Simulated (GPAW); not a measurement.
# Optical spectrum of TiO2 (Rutile), level by level

Aim: to see which settings the spectrum of TiO2 (Rutile) depends on, and what each costs.

Calculated with GPAW 26.7.0; DFT, PBE, plane-wave PAW (GPAW data sets), scalar-relativistic, RPA, optical limit.

## 1. Set-up

It takes space group P4_2/mnm (No. 136, tetragonal). The conventional cell has a = 4.592 Å, b = 4.592 Å, c = 2.957 Å, α = 90.00°, β = 90.00°, γ = 90.00°. Nearest to Ti lie 6 O at 1.95 to 1.98 Å. Nearest to O lie 3 Ti at 1.95 to 1.98 Å. Farther neighbours and most contacts between anions are not listed.

Structure file:

```xyz
6
Lattice="4.5922 0.0000 0.0000 0.0000 4.5922 0.0000 0.0000 0.0000 2.9574" Properties=species:S:1:pos:R:3 pbc="T T T"
Ti    2.2961    2.2961    1.4787
Ti    0.0000    0.0000    0.0000
O     3.6965    0.8957    1.4787
O     3.1918    3.1918    0.0000
O     0.8957    3.6965    1.4787
O     1.4004    1.4004    0.0000
```

## 2. Bands for the response

The response needs many more empty bands than the density does.

This step: DFT, PBE, plane-wave PAW (GPAW data sets), scalar-relativistic, bands at fixed density (GPAW 26.7.0).

Input file nscf.py:

```python
from ase.dft.bandgap import bandgap
from gpaw import GPAW, FermiDirac

calc = GPAW('gs.gpw').fixed_density(kpts={'size': (7, 7, 11), 'gamma': True}, nbands=65, convergence={'bands': 59},
                                    occupations=FermiDirac(0.001), txt='nscf.txt')
print('gap (eV)', bandgap(calc, output=None)[0])
print('direct gap (eV)', bandgap(calc, direct=True, output=None)[0])
print('top band over the Fermi level (eV)', min(calc.get_eigenvalues(kpt=k)[58] for k in range(len(calc.get_ibz_k_points()))) - calc.get_fermi_level())
calc.write('full.gpw', mode='all')
```

Launch:

```bash
> OMP_NUM_THREADS=1 python nscf.py
```

Numbers of over 12 decimals in the logs are rounded to 6 here.

The log of the run:

```text
Diagonalizing LCAO Hamiltonian
Converting LCAO to pw mode
convergence criteria:
- Maximum integral of absolute [eigenst]ate change: 4e-08 eV^2 / valence electron
maximum number of iterations: 150

SCF iterations
|iter     |      energy | eigst |  dens |
|iter:   1||             | +2.93 |       |
|iter:   2||             | +1.72 |       |
|iter:   3||             | +0.40 |       |
[...]
|iter:  10||             | -6.13 |       |
|iter:  11||             | -6.91 |       |
|iter:  12||             | -7.50c|       |
SCF steps: 12
  __  _  _
 | _ |_)|_||  |
 |__||  | ||/\| - 26.7.0

Versions:
  Python: 3.12.14
  ASE:    3.29.0
  Numpy:  2.5.5
  Scipy:  1.18.1
  Libxc:  7.0.0

Input parameters:
  mode=PW(ecut=550.0),
  convergence={'bands': 59},
  gpts=array([25, 25, 16]),
  kpts=MonkhorstPack(size=(7, 7, 11), gamma=True),
  maxiter=150,
  nbands=65,
  occupations=Occupations(name='fermi-dirac', width=0.001, fixmagmom=False),
  parallel={},
  xc=XC(name='PBE')

--- standard output ---
gap (eV) 1.906112
direct gap (eV) 1.906112
top band over the Fermi level (eV) 29.836009
```

Run time: 2.8 min. Hardware: 1 thread of Arm Neoverse V2, shared host; peak memory 0.4 GiB.

Numbers from this step:

| Item | Value |
| --- | --- |
| gap on the k-mesh | 1.906 eV |
| direct gap on the mesh | 1.906 eV |

## 3. Dielectric function, RPA

Transitions between filled and empty bands, summed over the zone, give the optical response, so mesh, band count and broadening shape it.

The induced potential is part of this response.

This step: DFT, PBE, plane-wave PAW (GPAW data sets), scalar-relativistic, RPA, optical limit (GPAW 26.7.0).

Input file df.py:

```python
from gpaw.response.df import DielectricFunction

df = DielectricFunction('full.gpw', frequencies={'type': 'nonlinear', 'domega0': 0.03, 'omega2': 8},
                        ecut=70,
                        eta=0.12,
                        nbands=59,
                        txt='df.txt')
for direction in ['x', 'z']:
    df.get_dielectric_function(xc='RPA', direction=direction, filename=f'df_{direction}.csv')
```

Launch:

```bash
> OMP_NUM_THREADS=1 python df.py
```

The log of the run:

```text
Using integrator: PointIntegrator
NonLinearFrequencyDescriptor(from 0.000 to 90.926 eV, 532 points)
Nonperiodic BCs:  [False False False]
Using integrator: PointIntegrator
NonLinearFrequencyDescriptor(from 0.000 to 90.926 eV, 532 points)
Nonperiodic BCs:  [False False False]

Calculating chi0 body with:
    Ground state adapter containing:
    Number of spins: 1
    Number of kpoints: 539
    Number of irreducible kpoints: 96
    Number of completely occupied states: 24
    Number of partially occupied states: 24

    Linear response parametrization:
    q_c: [0.0, 0.0, 0.0]
[...]
Calculating chi0 optical extensions with:
    Ground state adapter containing:
    Number of spins: 1
    Number of kpoints: 539
    Number of irreducible kpoints: 96
    Number of completely occupied states: 24
    Number of partially occupied states: 24

    Linear response parametrization:
    Number of frequency points: 532
    Planewave cutoff: 70.0
    Number of bands: 59
    Number of planewaves: 73
    Broadening (eta): 0.12
Integrating chi0 head and wings.

Symmetries of q_c:
    Direct symmetries (Uq -> q): 8
    Indirect symmetries (TUq -> q): 0
In total 8 allowed symmetries.

96 groups of equivalent kpoints. 82.189239% reduction.

Integral kind: spectral function wings
```

Run time: 29 s. Hardware: 1 thread; peak memory 0.38 GiB.

This step gave:

* electronic dielectric constant ε∞, mean over x, y and z (by symmetry where fewer were run): 6.909
* main peak of Im epsilon, first axis: 4.481 eV

Values under the direct gap are tails of Lorentzian lines. Table of Im ε by photon energy; read off at these points:

```
photon energy (eV)   E ∥ x   E ∥ z
              0.00       0       0
              0.50  0.0335  0.0424
              1.00  0.0761  0.0966
              1.50   0.146   0.186
              2.00   0.322   0.403
              2.50    1.20    1.86
              3.00    7.23    8.13
              3.50    7.53    10.0
              3.72    7.57    10.4
              3.81    7.74    10.4
              4.00    6.97    9.79
              4.50    7.92    7.29
              5.00    5.28    4.87
              5.50    3.71    3.58
              6.00    3.28    4.81
              6.50    3.68    4.94
              7.00    5.00    6.50
              7.44    5.84    12.0
              7.50    6.13    11.9
              8.00    4.94    7.00
              8.50    3.58    5.41
              9.00    1.92    3.65
              9.50    1.81    2.78
             10.00    1.77    1.59
             10.50    1.38    1.08
             11.00    1.30   0.854
             11.50    1.19   0.607
             12.00    1.07   0.467
             12.50    1.03   0.697
             13.00    1.55   0.906
             13.25    1.88   0.660
             13.50    1.34   0.694
```

## 4. ALDA kernel with scissors of 2 eV

The adiabatic LDA kernel adds short-range exchange and correlation to the response; in crystals it binds no excitons.

This step: DFT, PBE, plane-wave PAW (GPAW data sets), scalar-relativistic, linear-response TDDFT with the ALDA kernel, optical limit (GPAW 26.7.0).

Edit df.py of step 3 so:

```diff
@@ -6,4 +6,5 @@
                         nbands=59,
+                        eshift=2,
                         txt='df.txt')
 for direction in ['x', 'z']:
-    df.get_dielectric_function(xc='RPA', direction=direction, filename=f'df_{direction}.csv')
+    df.get_dielectric_function(xc='ALDA', direction=direction, filename=f'df_{direction}.csv')
```

Launch:

```bash
> OMP_NUM_THREADS=1 python df.py
```

The log of the run:

```text
Using integrator: PointIntegrator
NonLinearFrequencyDescriptor(from 0.000 to 90.926 eV, 532 points)
Nonperiodic BCs:  [False False False]
Using integrator: PointIntegrator
NonLinearFrequencyDescriptor(from 0.000 to 90.926 eV, 532 points)
Nonperiodic BCs:  [False False False]

Calculating chi0 body with:
    Ground state adapter containing:
    Number of spins: 1
    Number of kpoints: 539
    Number of irreducible kpoints: 96
    Number of completely occupied states: 24
    Number of partially occupied states: 24

    Linear response parametrization:
    q_c: [0.0, 0.0, 0.0]
[...]
Calculating chi0 optical extensions with:
    Ground state adapter containing:
    Number of spins: 1
    Number of kpoints: 539
    Number of irreducible kpoints: 96
    Number of completely occupied states: 24
    Number of partially occupied states: 24

    Linear response parametrization:
    Number of frequency points: 532
    Planewave cutoff: 70.0
    Number of bands: 59
    Number of planewaves: 73
    Broadening (eta): 0.12
Integrating chi0 head and wings.

Symmetries of q_c:
    Direct symmetries (Uq -> q): 8
    Indirect symmetries (TUq -> q): 0
In total 8 allowed symmetries.

96 groups of equivalent kpoints. 82.189239% reduction.

Integral kind: spectral function wings
```

Elapsed: 37 s, on 1 thread; peak memory 0.82 GiB.

Read-outs, printed or worked out from the files:

| Item | Value |
| --- | --- |
| electronic dielectric constant ε∞, mean over x, y and z (by symmetry where fewer were run) | 5.349 |
| main peak of Im epsilon, first axis | 6.480 eV |

The runs together, line E ∥ x. Im ε, E ∥ x against photon energy; read off at these points:

```
photon energy (eV)  base run  ALDA kernel with scissors of 2 eV
              0.00         0                                  0
              0.50    0.0335                            0.00959
              1.00    0.0761                             0.0200
              1.50     0.146                             0.0324
              2.00     0.322                             0.0482
              2.50      1.20                             0.0707
              3.00      7.23                              0.106
              3.50      7.53                              0.172
              3.81      7.74                              0.253
              4.00      6.97                              0.348
              4.50      7.92                               1.25
              5.00      5.28                               7.37
              5.50      3.71                               7.71
              6.00      3.28                               7.08
              6.50      3.68                               8.00
              7.00      5.00                               5.29
              7.50      6.13                               3.71
              8.00      4.94                               3.27
              8.50      3.58                               3.70
              9.00      1.92                               5.02
              9.50      1.81                               6.16
             10.00      1.77                               4.95
             10.50      1.38                               3.61
             11.00      1.30                               1.96
             11.50      1.19                               1.84
             12.00      1.07                               1.77
             12.50      1.03                               1.38
             13.00      1.55                               1.34
             13.25      1.88                               1.15
             13.50      1.34                               1.23
```

ε∞ goes from 6.91 to 5.35 and the main peak goes from 4.48 to 6.48 eV, at about the same cost with the bands' step included (this step alone took 37 s, against 29 s). Kernel and scissors change together here, so their effects are mixed.

## 5. Results

| Quantity | Value |
| --- | --- |
| electronic dielectric constant ε∞, mean over x, y and z (by symmetry where fewer were run) (RPA) | 6.91 |
| main peak of Im epsilon, first axis | 4.48 eV |

What this shows: ε∞ moves in “ALDA kernel with scissors of 2 eV” (-23 %). On the mesh the gap is 1.91 eV and the least direct gap 1.91 eV. In the base spectrum excitons and phonon-assisted transitions are missing; PBE gaps are as a rule too small, which pulls the onset down and ε∞ up. The sum runs over mesh points, so small or evenly spaced maxima can still be ripples of the mesh. In this version of GPAW the matrix elements of the optical limit are incomplete, which can lower ε − 1 by up to a tenth where first-row anions or d states rule, and shift it by more in d metals.

[Machine, clock and banner lines and Python warnings are left out of the logs.]

[Logs are printed without paths, hosts, clocks, repeated set-up lines and the standing remarks that a program may print on its own settings, such as how far it seeks lower states.]

[Hosts, paths, dates, database ids (printed as entryN), source tags and the programs' standing remarks are cut or masked in the printed files.]
